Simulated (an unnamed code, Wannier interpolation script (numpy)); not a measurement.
# Strain and the Hall conductivities of MnGa, part 2 of 2

How sensitive is the Hall response of MnGa to the lattice?

unnamed code; PBE, plane waves, spinors with spin–orbit coupling; Wannier interpolation.

So far. Step 5 (Self-consistent run, the unnamed code): The run ends ferromagnetic, in the typed pattern. Step 6 (The Wannier set): The run wrote the overlaps, projections and energies for the next step.

### 7. Sums over the zone

Level of this step: Wannier interpolation of PBE plane-wave DFT on spinors with spin-orbit coupling, norm-conserving fully relativistic potentials; rigid bands, intrinsic parts; majority spin along the axis (Wannier interpolation script (numpy)).

The script again builds its own model from the overlaps and sums it.

File berry.in:

```
seed = w
model = projections
fermi_energy = 17.09467
temperature = 100
threads = 2
electrons = 10
moments = -0.000 0.000 1.808  -0.000 0.000 -0.032
meshes = 24 24 16  48 48 32  72 72 48
reduce_mesh = true
outer_window = 5.24 61.96
frozen_window = 5.24 20.09
subspace_iterations = 15
spread_steps = 150
start = atomic
broadening = 0.1
plane = -0.5 -0.5 -0.0  1 0 0  0 1 0
plane_points = 61
node_window = 0.2
node_mesh = 14
tight_binding_limit = true
bands_file = bands.tsv
path = 0 0 0  0.5 8e-10 0  0.33333333 0.33333333 0  0 0 0  0 0 0.5  0.5 8e-10 0.5
check_window = 1.5
```

Command:

```bash
$ python berry.py berry.in
```

Numbers of over 12 decimals in the logs are rounded to 6 here.

What it wrote:

```text
Wannier interpolation of Berry-phase quantities

 bands 84, functions 26, k-points 144 (6 6 4), neighbours 8
 states in the outer window: 48 to 65; frozen: 12 to 16
 subspace: Omega_I = 18.2778 A^2 after 15 iterations; least singular value of the projections 9.35e-02; spread descent 150 steps; share on the trial orbitals 0.9872
 total spread 24.1380 A^2
   n      centre (A)                     spread (A^2)
   1   -0.3091    0.4200    0.3222     0.9972
   2   -0.2773    0.4306    0.3959     1.0177
   3   -0.1263    0.3355   -0.4648     0.9246
   4   -0.1637    0.3511   -0.4641     0.9789
   5    0.6206    0.2414    0.1226     1.0411
   6    0.5972    0.3151    0.0458     0.9852
[...]
sums are averaged over 12 operations of the point group (6 with time reversal)
 Fermi level of the model for 10 electrons at 100 K: 17.1627 eV (+68 meV from the typed one)

 bands on the path within 1.5 eV of the Fermi level: miss against the run's own, r.m.s. 17.3 meV, largest 125 meV (832 levels)
 model ready after 22 s

 anomalous Hall conductivity at the Fermi level (S/cm)
   mesh            T = 0: yz          zx          xy    |  T: yz          zx          xy       seconds   points summed
   24   24   16          0.0         0.0      -262.8  |         0.0         0.0      -274.1       5.1      9216
   48   48   32          0.0         0.0      -304.9  |         0.0         0.0      -308.8       6.1     10800
   72   72   48          0.0         0.0      -301.9  |         0.0         0.0      -311.7      17.0     31248
 mesh 24 24 16: spin Hall z:xy x:yz y:zx     -94.9     -28.4     194.2; orbital    3192.9    1798.2    2433.7; Nernst   0.000   0.000  -0.382
 mesh 48 48 32: spin Hall z:xy x:yz y:zx    -120.9     -27.6     170.0; orbital    3253.8    1751.6    2444.6; Nernst   0.000   0.000   0.473
 mesh 72 72 48: spin Hall z:xy x:yz y:zx    -122.3     -18.6     114.0; orbital    3216.2    1658.8    2431.7; Nernst   0.000   0.000   0.249
 without the off-diagonal position elements, mesh 48 48 32, at T:         0.0         0.0      -308.1
 largest part removed by the averaging on the shifted mesh 24 24 16 (noise of model and mesh): ahc 13, shc 96, ohc 64

 at the Fermi level, T = 100 K: states below 9.999, density of states 1.318 /eV a cell
 anomalous Nernst conductivity yz zx xy (A/(m K)):     0.000     0.000     0.249
 plasma energies xx yy zz (eV):    4.689    4.689    7.030
 spin moment of the model (muB):    0.000    0.000    1.829
 orbital moment about the atoms (muB):   0.0000   0.0000   0.0400
 spin Hall conductivity ((hbar/e) S/cm); rows current, columns field
   x         0.0        0.0        0.0
             0.0        0.0      -18.6
             0.0     -114.0        0.0
   y         0.0        0.0       18.6
             0.0        0.0        0.0
           114.0        0.0        0.0
   z         0.0     -122.3        0.0
           122.3        0.0        0.0
             0.0        0.0        0.0
 orbital (atom-centred) Hall conductivity ((hbar/e) S/cm); rows current, columns field
   x         0.0        0.0        0.0
             0.0        0.0     1658.8
             0.0    -2431.7        0.0
   y         0.0        0.0    -1658.8
             0.0        0.0        0.0
          2431.7        0.0        0.0
   z         0.0     3216.2        0.0
         -3216.2        0.0        0.0
             0.0        0.0        0.0
[...]
curvature map on 61 x 61 points: largest |Omega| x y z (A^2)        2.6        1.2       75.6

 touching points of neighbouring bands within 0.2 eV: 20 found (4 s; the search isn't exhaustive)
    k (fractional)              lower band  E-EF (eV)  Chern number
   0.2243   0.2255  -0.2537       10       0.172 line or unresolved
   0.3691  -0.1268   0.4996       11       0.072 line or unresolved
   0.2240   0.2256   0.2534       10       0.178 line or unresolved
   0.0040  -0.3572  -0.2756       10      -0.010       +1
  -0.3539   0.1657   0.4998       10      -0.033 line or unresolved
  -0.1753  -0.1745   0.4999       10      -0.052 line or unresolved
  -0.1708  -0.1792   0.4999       10      -0.052 line or unresolved
   0.0019   0.3570  -0.2750       10       0.004 line or unresolved
   0.2318   0.1348  -0.4998       11       0.055 line or unresolved
  -0.1564  -0.1963   0.4999       10      -0.033 line or unresolved
  -0.1598   0.3517   0.4995       10      -0.041 line or unresolved
  -0.4507   0.2255   0.2522       10       0.180 line or unresolved
   0.3506  -0.1649   0.4996       10      -0.048 line or unresolved
   0.2906  -0.2803  -0.4993       11       0.056 line or unresolved
  -0.2919   0.2791   0.4993       11       0.056 line or unresolved
   0.1618   0.1928  -0.4999       10      -0.026 line or unresolved
   0.1848   0.1687  -0.5000       10      -0.034 line or unresolved
  -0.4493   0.2245  -0.2552       10       0.172 line or unresolved
   0.2249  -0.4491  -0.2548       10       0.174 line or unresolved
   0.3362  -0.3409  -0.2767       10      -0.097 line or unresolved

 done after 61 s
```

Elapsed: 61 s, on 2 threads of Arm Neoverse V2, shared host; peak memory 0.65 GiB; 96 s of CPU time.

Counting electrons on the dense mesh moves the Fermi energy by +68 meV from the typed one; the mesh and smearing of the self-consistent run and the miss of the model all enter. All sums of the script use the moved value.

The model follows the run's bands within 1.5 eV of the Fermi energy to 17 meV r.m.s. and 125 meV at worst, inside the 50 and 400 meV that were set as limits.

On the meshes from coarse to fine the Hall conductivity along the spin axis at 100 K reads -274, -309 and -312 S/cm. The last step changes it by under 1 %.

On the meshes from coarse to fine the spin Hall component z:xy at 100 K reads -95, -121 and -122 (hbar/e) S/cm. The last step changes it by about 1 %.

### 8. The other members

The remaining members follow the same steps, on meshes that follow the cell. Their meshes and the values on the three meshes of the zone sum are listed; a run whose values don't stand shows the reason.

```
                 run  SCF mesh  Wannier mesh  finest sum  net moment (μB)  Hall value where the run is magnetic, else spin Hall, on the three meshes
volume strain -0.030     9×9×5         6×6×4    72×72×48             1.93                                                           -473, -468, -411
volume strain +0.030     9×9×5         6×6×4    72×72×48             2.46                                                           -446, -361, -259
volume strain +0.060     9×9×5         6×6×3    78×78×39             2.60                                                           -152, -182, -198
```

### 9. Side by side

```
                 run  Hall conductivity along the spin axis (S/cm)  spin Hall conductivity ((hbar/e) S/cm)  miss along the path near the Fermi energy, r.m.s. (eV)  core-minutes
          unstrained                                          -263                                     -36                                                  0.0129           7.5
volume strain -0.060                                          -312                                    -122                                                  0.0173           7.3
volume strain -0.030                                          -411                                     -50                                                  0.0127           7.1
volume strain +0.030                                          -259                                      -6                                                  0.0146           8.1
volume strain +0.060                                          -198                                      -4                                                  0.0189           7.2
```

The runs together. Table of anomalous Hall conductivity by shift of the Fermi energy, zero at the neutral filling:

```
shift of the Fermi energy (eV)  unstrained (S/cm)  volume strain -0.060 (S/cm)  volume strain -0.030 (S/cm)  volume strain +0.030 (S/cm)  volume strain +0.060 (S/cm)
                          -1.4                537                          658                          661                          181                          223
                          -1.2               45.2                          160                        -9.10                         44.4                         47.8
                          -1.0               -121                          8.6                         -112                         -212                         -339
                          -0.8               -505                         -322                         -397                         -271                         -212
                          -0.6               -112                         -236                         -238                         -136                         -116
                          -0.4                -64                         -239                         -155                         -115                        -91.8
                          -0.2               -211                         -360                         -255                         -104                         -108
                           0.0               -263                         -312                         -411                         -259                         -198
                           0.2               -297                        -1181                         -551                         -349                         -243
                           0.4               -893                         -391                         -627                         -285                         -306
                           0.6               -705                         -246                         -587                         -332                         -241
                           0.8               -170                         -210                         -296                         -918                         -131
                           1.0               -356                         -172                         -385                         -392                         -969
                           1.2               -247                         -173                         -290                         -224                         -319
                           1.4               -235                        -26.2                         -417                         -276                         -262
```

### 10. Outcome

* Hall conductivity along the spin axis, unstrained: -263 S/cm
* Hall conductivity along the spin axis, volume strain -0.060: -312 S/cm
* Hall conductivity along the spin axis, volume strain -0.030: -411 S/cm, in doubt
* Hall conductivity along the spin axis, volume strain +0.030: -259 S/cm, in doubt
* Hall conductivity along the spin axis, volume strain +0.060: -198 S/cm

**Reading.** The Hall conductivity along the spin axis spans -411 to -198, but some of these values are in doubt, so no trend is shown. Atoms moved with the cell and were not relaxed. In doubt for unstrained: the spin Hall value (not converged in the mesh; on the coarsest mesh the averaging over the point group removed a part that isn't small against it). In doubt for volume strain -0.060: the spin Hall value (on the coarsest mesh the averaging over the point group removed a part that isn't small against it). In doubt for volume strain -0.030: the Hall value (not converged in the mesh) and the spin Hall value (not converged in the mesh). In doubt for volume strain +0.030: the Hall value (not converged in the mesh) and the spin Hall value (its sign changes between the meshes; on the coarsest mesh the averaging over the point group removed a part that isn't small against it). In doubt for volume strain +0.060: the spin Hall value (its sign changes between the meshes; on the coarsest mesh the averaging over the point group removed a part that isn't small against it). The net moments of the self-consistent runs, an atom, are 1.05 μB (unstrained), 0.91 μB (volume strain -0.060), 0.97 μB (volume strain -0.030), 1.23 μB (volume strain +0.030) and 1.30 μB (volume strain +0.060). The last mesh step of the sums reaches 102 S/cm, and differences under that aren't resolved. The key l_leaves_out is set in some of the runs alone, so the orbital Hall values in their logs rest on different operators. Some of the Wannier steps also ran the program's own minimisation, which adds to their cost and isn't used in the sums. Only the intrinsic part is computed; wherever there are carriers, scattering adds side-jump and skew parts of either sign. The typed magnetic state was kept; it was not shown to be the lowest, and a real sample may order otherwise. The cell comes from a database of computed structures and need not be a phase that has been made.

[Logs and program files are shortened in this print: banners, set-up blocks, solver, clock and traceback lines can be left out without a mark of their own.]

[Logs are printed without paths, hosts, clocks, repeated set-up lines and the standing remarks that a program may print on its own settings, such as how far it seeks lower states.]

[Hosts, paths, dates, database ids (printed as entryN), source tags and the programs' standing remarks are cut or masked in the printed files.]

[Where a cell is said to come from a database of computed structures, the database is the Materials Project.]

[Lattice constants of own cells that a recipe calls measured were typed without a cited source.]
